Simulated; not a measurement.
## Computing U for Ce in CeTe2

Aim: a Hubbard U for Ce in CeTe2 from linear response.

Program: an electronic-structure code. Level of theory: functionals named at each step; plane waves, collinear spin, no spin–orbit coupling. Results are calculated unless marked as measured.

The database entry behind the starting cell differs from later determinations by our own check (an axis about 1.1 % long against later determinations), so it need not match the best structure at ambient conditions.

In doubt: a part-filled 4f shell, where there is one, can sit in one of many states, so energies may not be the lowest and differences between runs may mislead; too few empty bands were carried (step 3), so the values of those runs are not to be relied on; warnings of the run leave room for a lower electronic state (step 3), so energies may not be the lowest and differences between runs may mislead.

### Step 1. Starting point

It takes space group P4/nmm (No. 129, tetragonal). The conventional cell has a = 4.520 Å, b = 4.520 Å, c = 9.120 Å, α = 90.00°, β = 90.00°, γ = 90.00°. Nearest to Ce lie 9 Te at 3.28 to 3.36 Å. Te has 4 Te at 3.20 Å and 4 Ce at 3.28 Å nearest. Nearest to Te lie 5 Ce at 3.33 to 3.36 Å. Farther neighbours and most contacts between anions are not listed.

Open 4f shells have many stationary orbital fillings and no spin–orbit coupling acts here, so energy differences of a few meV can stem from the filling and not from the order.

### Step 2. The reference order

The response depends on the magnetic state, so a state is chosen first, with a typed U.

2 starts were run under PBE with U = 6.12 eV on Ce f; the lowest per atom is taken, and its run is shown. The two lowest lie within 0.1 meV an atom, so the choice between them is open. Energies are taken at zero occupation width.

File input.yaml:

```yaml
crystal:
  lattice:
    - [4.52, 0.0, 0.0]
    - [0.0, 4.52, 0.0]
    - [0.0, 0.0, 9.12]
  atoms:
    - { symbol: Ce, position: [0.5, 0.0, 0.26], spin: 1.0 }
    - { symbol: Ce, position: [0.0, 0.5, 0.74], spin: 1.0 }
    - { symbol: Te, position: [0.0, 0.0, 0.0] }
    - { symbol: Te, position: [0.5, 0.5, 0.0] }
    - { symbol: Te, position: [0.5, 0.0, 0.625] }
    - { symbol: Te, position: [0.0, 0.5, 0.375] }
magnetization:
  spin_polarized: true
kpoints:
  mp_grid: { grid: [6, 6, 3] }
hamiltonian:
  xc: pbe
  hubbard: { sites: [{ species: Ce, l: f, u_eff: 6.12 }] }
scf:
  occupations: { method: fermi_dirac, width: 0.05 }
output:
  eigenvalues: true
```

Command:

```bash
$ dft run input.yaml --threads 4 --pin off --max-ram 9216MiB --backend cpu --events-out ev --progress --plain --runs-dir out
```

Numbers of over 12 decimals in the logs are rounded to 6 here.

Log:

```text
Ce: projections on atomic orbitals take those of the free atom [Kr 4d10] 4f1 5s2 5p6 5d1 6s2, of charge +0.00 (hamiltonian.pseudopotentials.projection_atoms); the dataset's partial waves leave at most 1.4e-5 of an orbital's norm unspanned inside its sphere
Te: projections on atomic orbitals take those of the free atom [Kr] 4d10 5s2 5p4, of charge +0.00 (hamiltonian.pseudopotentials.projection_atoms); the dataset's partial waves leave at most 7.8e-6 of an orbital's norm unspanned inside its sphere
band count auto-derived: 63 (N_el = 88.0; filled up to band 44; 54 by the electrons, moments and atoms)
Engine: dft, aarch64-unknown-linux-gnu
Pseudopotentials: kind: paw
Pseudopotential: Ce, paw, valence charge 12, recommended cutoff 420 eV (normal), Ce.paw
Pseudopotential: Te, paw, valence charge 16, recommended cutoff 420 eV (normal), Te.paw
Functional definition: PBE
  parameter kappa = 0.804
  parameter beta = 0.066725
  exchange = pbe_x(kappa = kappa, mu = beta*pi^2/3)
  correlation = pbe_c(beta = beta)
Crystal: 6 atoms, lattice volume = 186.325 Å³
Basis set: ecut = 420 eV, 3679 PW (Γ)
Bands: 68, of which v1, the nominal top of the filled ones, is band 44 counted from 1 (43 counted from 0)
Symmetry: 16 space group operations
Space group: P4/nmm (ITA 129), of the structure as read, at distance tolerance 5.7e-5 Å
Magnetic group: BNS 129.411 (UNI 1071), of the structure as read, at distance tolerance 5.7e-5 Å
k-points: 20 of 108
Non-local potential: Ce, projectors of the file, l = 0: 3, l = 1: 2, l = 2: 2, l = 3: 3
[...]
Absolute magnetization: 2.1637 μB (∫|ρ↑−ρ↓|, with the PAW one-centre terms)
Spin contamination: 0.0371 ħ² per cell (⟨S²⟩ above its minimum at these occupations)
Per-site moments (μB) at R_I (Å): [(1.000165, 1.351225), (1.000165, 1.351225), (-0.008782, 1.318401), (-0.008782, 1.318401), (-0.016466, 1.373130), (-0.016466, 1.373130)]
Free energy (F): -41077.149897 eV
Harris-Foulkes:  -41077.149897 eV  (|F-HF|=2.20e-8)
Internal energy: -41077.137994 eV  (E = F + TS)
E sigma→0 (E₀):  -41077.143945 eV
Entropy (-TS):   -0.011903 eV (-1.984 meV/atom)
Fermi energy:    11.362641 eV
--- Per-component energies (eV) ---
  E_band       = -977.121825
  E_kinetic    = 1458.898265
  E_local      = -5646.655583  (includes V_loc(G=0)·N_el)
  E_nonlocal   = -1316.060822
  E_hartree    = 3448.333868
  E_xc         = -943.272221
  E_vxc        = -911.778299  (∫ρ·V_xc dr)
  E_hubbard    = 0.501216  (on-site DFT+U / exact-exchange correction)
  E_vhub       = -5.592053  (the Hubbard potential's part of the band-sum identity)
  E_paw        = -29610.457997  (= ΣΔE_a)
  E_vpaw       = -1452.600420  (= ΣTr[D̂ρ^β])
  E_aug_tail   = -0.000705  (compensation charges beyond the density's cutoff)
  E_ewald      = -8468.424016
  E_smearing   = -0.011903  (= −TS)
  E_closure    = -0.000000  (closes the sum)
  Σ components = -41077.149897   (vs F -41077.149897, Δ=0.00e0)
--- Band table (eV; the first three rows and the last of 40) ---
  k-point 0 ↑: bands = [... 40 lower, 9.3581, 10.6429, 10.6429, 11.0845, 11.4260, 12.0196, 12.0196, 12.0379, ... 20 higher]
  k-point 1 ↑: bands = [... 40 lower, 9.2844, 10.2281, 10.7449, 10.7449, 11.6616, 12.0902, 12.0902, 12.5488, ... 20 higher]
  k-point 2 ↑: bands = [... 40 lower, 9.2714, 10.0840, 10.1386, 10.9773, 11.4116, 11.5387, 12.0174, 12.3437, ... 20 higher]
  k-point 19 ↓: bands = [... 40 lower, 9.8301, 9.8301, 13.3479, 13.3479, 13.6431, 13.6431, 14.2735, 14.2735, ... 20 higher]
Occupation matrices written to <dir>
[key lines of the parts left out:]
SCF converged after 16 iterations (8 of them in the search for the orbital order of the open f shells)
Magnetization: 2.0035 μB (45.0018 up, 42.9982 down)
```

Elapsed: 90 s, on 4 threads of Arm Neoverse V2, shared host; peak memory 2.6 GiB.

```tsv
start	atoms	final state	energy (meV an atom)
parallel ++	6	ferromagnetic	0.0
compensated +−	6	antiferromagnetic	0.0
```

Spin moment in the sphere by atom:

```tsv
atom	spin moment in the sphere (μB)
Ce1	1.00
Ce2	1.00
Te3	-0.01
Te4	-0.01
Te5	-0.02
Te6	-0.02
```

Spin density of the compensated +− start:

Spin density in the ac plane at fractional y = 0.000, with atoms of Ce and Te within 0.2 Å of it.

Values in e/Å³, 24 rows by 14 columns, each cell a mean:
```
0.0 0.0 0.0 0.0 0.0 0.0 0.0 0.0 0.0 0.0 0.0 0.0 0.0 0.0
0.0 0.0 0.0 0.0 0.0 0.0 0.0 0.0 0.0 0.0 0.0 0.0 0.0 0.0
0.0 0.0 0.0 0.0 0.0 0.0 0.0 0.0 0.0 0.0 0.0 0.0 0.0 0.0
0.0 0.0 0.0 0.0 0.0 0.0 0.0 0.0 0.0 0.0 0.0 0.0 0.0 0.0
0.0 0.0 0.0 0.0 0.0 0.0 0.0 0.0 0.0 0.0 0.0 0.0 0.0 0.0
0.0 0.0 0.0 0.0 0.0 0.0 0.0 0.0 0.0 0.0 0.0 0.0 0.0 0.0
0.0 0.0 0.0 0.0 0.0 0.0 0.0 0.0 0.0 0.0 0.0 0.0 0.0 0.0
0.0 0.0 0.0 0.0 0.0 0.0 0.0 0.0 0.0 0.0 0.0 0.0 0.0 0.0
0.0 0.0 0.0 0.0 0.0 0.0 0.0 0.0 0.0 0.0 0.0 0.0 0.0 0.0
0.0 0.0 0.0 0.0 0.0 0.0 0.0 0.0 0.0 0.0 0.0 0.0 0.0 0.0
0.0 0.0 0.0 0.0 0.0 0.0 0.0 0.0 0.0 0.0 0.0 0.0 0.0 0.0
0.0 0.0 0.0 0.0 0.0 0.0 0.0 0.0 0.0 0.0 0.0 0.0 0.0 0.0
0.0 0.0 0.0 0.0 0.0 0.0 0.0 0.0 0.0 0.0 0.0 0.0 0.0 0.0
0.0 0.0 0.0 0.0 0.0 0.0 0.0 0.0 0.0 0.0 0.0 0.0 0.0 0.0
0.0 0.0 0.0 0.0 0.0 0.0 0.0 0.0 0.0 0.0 0.0 0.0 0.0 0.0
0.0 0.0 0.0 0.0 0.0 0.0 0.1 0.1 0.1 0.0 0.0 0.0 0.0 0.0
0.0 0.0 0.0 0.0 0.0 0.2 0.6 0.8 0.4 0.1 0.0 0.0 0.0 0.0
0.0 0.0 0.0 0.0 0.1 0.4 1.2 1.6 0.8 0.3 0.1 0.0 0.0 0.0
0.0 0.0 0.0 0.0 0.0 0.2 0.6 0.8 0.4 0.1 0.0 0.0 0.0 0.0
0.0 0.0 0.0 0.0 0.0 0.0 0.1 0.1 0.1 0.0 0.0 0.0 0.0 0.0
0.0 0.0 0.0 0.0 0.0 0.0 0.0 0.0 0.0 0.0 0.0 0.0 0.0 0.0
0.0 0.0 0.0 0.0 0.0 0.0 0.0 0.0 0.0 0.0 0.0 0.0 0.0 0.0
0.0 0.0 0.0 0.0 0.0 0.0 0.0 0.0 0.0 0.0 0.0 0.0 0.0 0.0
0.0 0.0 0.0 0.0 0.0 0.0 0.0 0.0 0.0 0.0 0.0 0.0 0.0 0.0
```
Columns run along a (4.5 Å), rows up along c (9.1 Å). Atoms in or near the plane, at fractional coordinates: Ce at (0.50, 0.26), Te at (0.00, 0.00), Te at (0.50, 0.62).

### Step 3. PBE, one cell

The cheapest recipe shifts the site in the one cell.

File input.yaml:

```yaml
crystal:
  lattice:
    - [4.52, 0.0, 0.0]
    - [0.0, 4.52, 0.0]
    - [0.0, 0.0, 9.12]
  atoms:
    - { symbol: Ce, position: [0.5, 0.0, 0.26], spin: 1.1 }
    - { symbol: Ce, position: [0.0, 0.5, 0.74], spin: 1.1 }
    - { symbol: Te, position: [0.0, 0.0, 0.0] }
    - { symbol: Te, position: [0.5, 0.5, 0.0] }
    - { symbol: Te, position: [0.5, 0.0, 0.625] }
    - { symbol: Te, position: [0.0, 0.5, 0.375] }
magnetization:
  spin_polarized: true
kpoints:
  mp_grid: { grid: [4, 4, 2] }
hamiltonian:
  xc: pbe
  hubbard: { sites: [{ species: Ce, l: f, u_eff: linear-response }] }
scf:
  occupations: { method: fermi_dirac, width: 0.05 }
output:
  eigenvalues: true
```

Log:

```text
[...]
davidson cushion auto → on  (block headroom 9 < Hubbard manifold empty extent 14; pin scf.eigensolver.cushion to override)
LR-U cycle 1: input U_eff = [0.000, 0.000] eV
Crystal: 6 atoms, lattice volume = 186.325 Å³
Basis set: ecut = 420 eV, 3679 PW (Γ)
Bands: 55, of which v1, the nominal top of the filled ones, is band 44 counted from 1 (43 counted from 0)
Symmetry: 16 space group operations
[...]
k-points: 12 of 32
[...]
Starting moments: Σ|m| = 2.2 μB on 2 of 6 sites
[...]
SCF iter  17: F=—  HF=-41078.251650 eV  |F-HF|=—  |Δ(HF+E_count)|=   5.38e-4  Δρ=2.54e-4 (↑2.54e-4 ↓6.44e-5)  dr2=5.32e-5  dr2_m=1.75e-5  M=1.795 μB ∫|m|=1.979 μB  β_m=0.30  ethr=3.78e-8  ⟨swp⟩=4.2  Hψ=3131  notcnv=0
[...]
spin-set hold released at iteration 17 (site moments' squared step at or under half its running peak, from the soft ceiling on): the magnetisation degrees of freedom join the quasi-Newton model from the next iteration; the mixer history was flushed
SCF iter  18: F=—  HF=-41078.252309 eV  |F-HF|=—  |Δ(HF+E_count)|=   6.59e-4  Δρ=3.40e-4 (↑3.40e-4 ↓5.05e-5)  dr2=5.80e-5  dr2_m=4.03e-5  M=1.797 μB ∫|m|=1.979 μB  β_m=0.65  ethr=3.78e-8  ⟨swp⟩=3.9  Hψ=3050  notcnv=0  defer=1
[...]
SCF iter  36: F=-41078.250320 eV  HF=-41078.250320 eV  |F-HF|=0.00e0  |Δ(HF+E_count)|=  7.28e-12  Δρ=2.54e-8 (↑2.54e-8 ↓9.63e-9)  dr2=1.54e-12  dr2_m=2.21e-13  M=1.789 μB ∫|m|=1.977 μB  ethr=1.00e-12  ⟨swp⟩=2.0  Hψ=2771  notcnv=0
the highest band holds 4.137e-3 of 1 at k-index 4 (spin ↑), k = (0.0000, -0.5000, 0.0000), over the threshold 1e-3 (by scf.eigensolver.empty_state_threshold) — raise scf.n_extra_bands (try 64 bands in all)
The SCF converged. Along the directions that its mixing steps explored, a Ritz value of the dielectric operator 1 − χ₀K read negative at each of the last 4 readings (its real part and the size of its imaginary part sum to between -0.57 and -0.56).
SCF 1 converged in 36 iterations: F = -41078.250320 eV  dr2 = 1.54e-12
[...]
Symmetry: 8 space group operations
[...]
SCF 2 converged in 39 iterations: F = -41078.234763 eV  dr2 = 7.16e-13
[...]
SCF 3 converged in 38 iterations: F = -41078.265902 eV  dr2 = 8.78e-12
[...]
SCF 4 converged in 40 iterations: F = -41078.234763 eV  dr2 = 4.96e-12
[...]
SCF 5 converged in 39 iterations: F = -41078.234763 eV  dr2 = 7.16e-13
[...]
SCF 6 converged in 40 iterations: F = -41078.265902 eV  dr2 = 1.01e-12
LR-U cycle 1: largest |computed − input| of the U and V asked for = 6.2628 eV
this linear response's perturbation, 0.0125 eV (`hamiltonian.hubbard.lr.d_alpha`), on site 0 (counted from 0, in the run's own cell), is too large for a linear response: what the response's third order leaves moves 1/χ by 0.34 eV, by the free energies under its two signs (U there reads 6.2628 eV). The series starts again at 0.003125 eV, its stops (`hamiltonian.hubbard.lr.dr2_threshold`, on a hybrid `hamiltonian.hubbard.lr.occupation_tol` too) tightened with it unless they were tight already. See `hamiltonian.hubbard.lr.d_alpha` in the input reference
LR-U cycle 1: input U_eff = [0.000, 0.000] eV
[...]
SCF 7 converged in 38 iterations: F = -41078.250320 eV  dr2 = 8.85e-13
[...]
eigensolver tolerance schedule: the retry pair's looser diagonalisation over-reported the residual by 1.26 of it (diagonalisation noise at 1.26 of the residual, at the tolerance the schedule requests for it); recorded, not acted on — ethr = c·dr2/N_el stays at c = 1.0e-1
[...]
SCF 8 converged in 47 iterations: F = -41078.246429 eV  dr2 = 6.11e-13
[...]
SCF 9 converged in 62 iterations: F = -41078.254214 eV  dr2 = 3.43e-14
[...]
SCF 10 converged in 30 iterations: F = -41078.246429 eV  dr2 = 2.35e-13
[...]
SCF 11 converged in 47 iterations: F = -41078.246429 eV  dr2 = 6.11e-13
[...]
SCF 12 converged in 44 iterations: F = -41078.254214 eV  dr2 = 7.22e-13
LR-U cycle 1: largest |computed − input| of the U and V asked for = 6.2657 eV
LR-U result after 1 cycle(s), on one cell, whose images are shifted too, at d_alpha = 0.0125 eV:
  orbit [0, 1]: n₀ = 1.2456, χ₀ = -4.7045 eV⁻¹, χ = -0.1538 eV⁻¹, U = 6.263 eV (written back: yes)
Signs of the perturbation — the screened responses to the two lie 0.20 % off their mean on orbit [0, 1]; on orbit [0, 1], 0.20 % off at first, either sign solved again closed where it had
LR-U: by the SCFs' free energies what the third order leaves in the mean of the screened responses to the two signs of the perturbation of site 0, 0.0125 eV, moves 1/χ by some 0.34 eV: a reading, and no bound on what the projected parameters, which are what a write-back writes, are off by. It passes what the SCFs' stops leave, and the run dropped the series at a smaller hamiltonian.hubbard.lr.d_alpha, 0.003125 eV, wh [...]
[...]
SCF 13 converged in 29 iterations: F = -41074.170076 eV  dr2 = 4.72e-9
k-points: 14 of 32
[...]
SCF 14 converged in 8 iterations: F = -41077.080989 eV  dr2 = 2.02e-8
k-points: 18 of 32
[...]
Signs of the perturbation — each orbit's converged response is one sign's alone; on orbit [0, 1], the minus sign is not solved: the plus sign's trace and free energy read its response alike
[...]
SCF 18 converged in 28 iterations: F = -41074.201605 eV  dr2 = 1.79e-8
[...]
SCF 19 converged in 8 iterations: F = -41077.085568 eV  dr2 = 2.05e-8
[...]
SCF 20 converged in 11 iterations: F = -41076.733137 eV  dr2 = 6.59e-10
[...]
SCF 21 converged in 9 iterations: F = -41077.074825 eV  dr2 = 1.82e-9
[...]
SCF 22 converged in 3 iterations: F = -41077.085568 eV  dr2 = 6.10e-10
the Hubbard parameters are measured once more, on what the state that the run had ended on becomes at their starting values: an SCF that set out from it there kept its magnetic order and closed elsewhere than the state measured on first. The run's SCF is made again at these parameters
SCF converged after 3 iterations
Magnetization: 2.0099 μB (45.0049 up, 42.9951 down)
Absolute magnetization: 2.1671 μB (∫|ρ↑−ρ↓|, with the PAW one-centre terms)
[...]
Per-site moments (μB) at R_I (Å): [(1.001052, 1.351225), (1.001052, 1.351225), (-0.00875215, 1.318401), (-0.00875215, 1.318401), (-0.016128, 1.373130), (-0.016128, 1.373130)]
Free energy (F): -41077.085568 eV
[...]
Internal energy: -41077.081683 eV  (E = F + TS)
E sigma→0 (E₀):  -41077.083625 eV
Entropy (-TS):   -0.003884 eV (-0.647 meV/atom)
Fermi energy:    11.390492 eV
[...]
--- Band table (eV; the first three rows and the last of 28) ---
  k-point 0 ↑: bands = [... 40 lower, 9.4678, 10.6709, 10.6771, 11.1016, 11.4363, 11.9694, 12.0126, 12.0213, ... 7 higher]
  k-point 1 ↑: bands = [... 40 lower, 9.3353, 9.8640, 10.8149, 10.8305, 11.7670, 12.0360, 12.1076, 12.9486, ... 7 higher]
  k-point 2 ↑: bands = [... 40 lower, 9.2476, 9.7359, 9.7553, 10.7949, 10.8073, 10.9522, 12.5880, 12.6182, ... 7 higher]
  k-point 13 ↓: bands = [... 40 lower, 9.8546, 9.8728, 13.3036, 13.3050, 13.3522, 13.4363, 14.2119, 14.3991, ... 7 higher]
Occupation matrices written to <dir>
```

Elapsed: 11 min, on 4 threads; peak memory 1.4 GiB.

The response of each shell:

```tsv
site	electrons	χ₀ (1/eV)	χ (1/eV)	U (eV)
Ce1 and 1 alike	1.248	-3.251	-0.1528	6.21
```

For Ce1 the on-site elements alone give 1/χ₀ − 1/χ = 6.24 eV, the inverses of the full matrices 5.79 eV, and the program reports 6.21 eV, after an interpolation towards a dense mesh that it makes on unshifted meshes and on single cells of several shells. The state, moments and gap printed next belong to the closing SCF at this U.

The run measured the response more than once, since its state or its amplitude changed on the way; the table holds the last measurement, the one that the final SCF used.

Numbers from this step:

```yaml
magnetization: 2.01 μB
final_state: ferromagnetic
largest_moment: 1.001 μB
```

U on Ce is 6.21 eV. All images of the site are shifted together here, so the value is not converged.

The run warns that the state on which the response was measured is in doubt.

(Continued in part 2 of 2.)

[Logs and program files are shortened in this print: banners, set-up blocks, solver, clock and traceback lines can be left out without a mark of their own.]

[Logs are printed without paths, hosts, clocks, repeated set-up lines and the standing remarks that a program may print on its own settings, such as how far it seeks lower states.]

[Hosts, paths, dates, database ids (printed as entryN), source tags and the programs' standing remarks are cut or masked in the printed files.]

[Where a cell is said to come from a database of computed structures, the database is the Materials Project.]
